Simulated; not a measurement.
# Direct or indirect: CdHOF sheet (P3m1)

```
CELL_PARAMETERS angstrom
3.56650 0.00000 0.00000
1.78325 3.08868 0.00000
0.00000 0.00000 29.87577
ATOMIC_POSITIONS crystal
Cd 0.00000 0.00000 0.31338
F 0.33333 0.33333 0.27944
O 0.66667 0.66667 0.34938
H 0.66667 0.66667 0.38178
```

Method: PBE, independent particles, without spin-orbit coupling, line width 0.1 eV (Gaussian). The band structure gives a fundamental gap of 2.75 eV. The spectrum of vertical transitions near the edge:

```tsv
E (eV)	absorbance (%), E ∥ xy
2.28	0.00
2.40	0.00
2.52	0.00
2.64	0.04
2.76	0.39
2.88	0.69
3.00	0.70
3.12	0.68
3.24	0.67
3.36	0.66
3.48	0.65
3.60	0.64
3.72	0.64
3.84	0.63
3.96	0.63
4.08	0.76
```

(1) Is the gap direct or indirect, and about where do vertical transitions set in?

## Answers

(1) Direct: the band path has its least direct gap at the fundamental one, 2.75 eV, and the curves rise from there. Lines are broadened by 0.1 eV, which spreads the edge.

Cells made by substitution are models, which may or may not match a known phase.

What the underlying runs cost (PBE, CdHOF, 4 atoms, k-mesh 9×9×1, cutoff 420 eV), all on 4 threads of Arm Neoverse V2, shared host:

| run | dense mesh | wall time |
| --- | --- | --- |
| cell relaxation | – | 19 s |
| SCF and bands | – | 6.8 s |
| SCF and optical response | 15×15×1 | 41 s |

[Logs are printed without paths, hosts, clocks, repeated set-up lines and the standing remarks that a program may print on its own settings, such as how far it seeks lower states.]
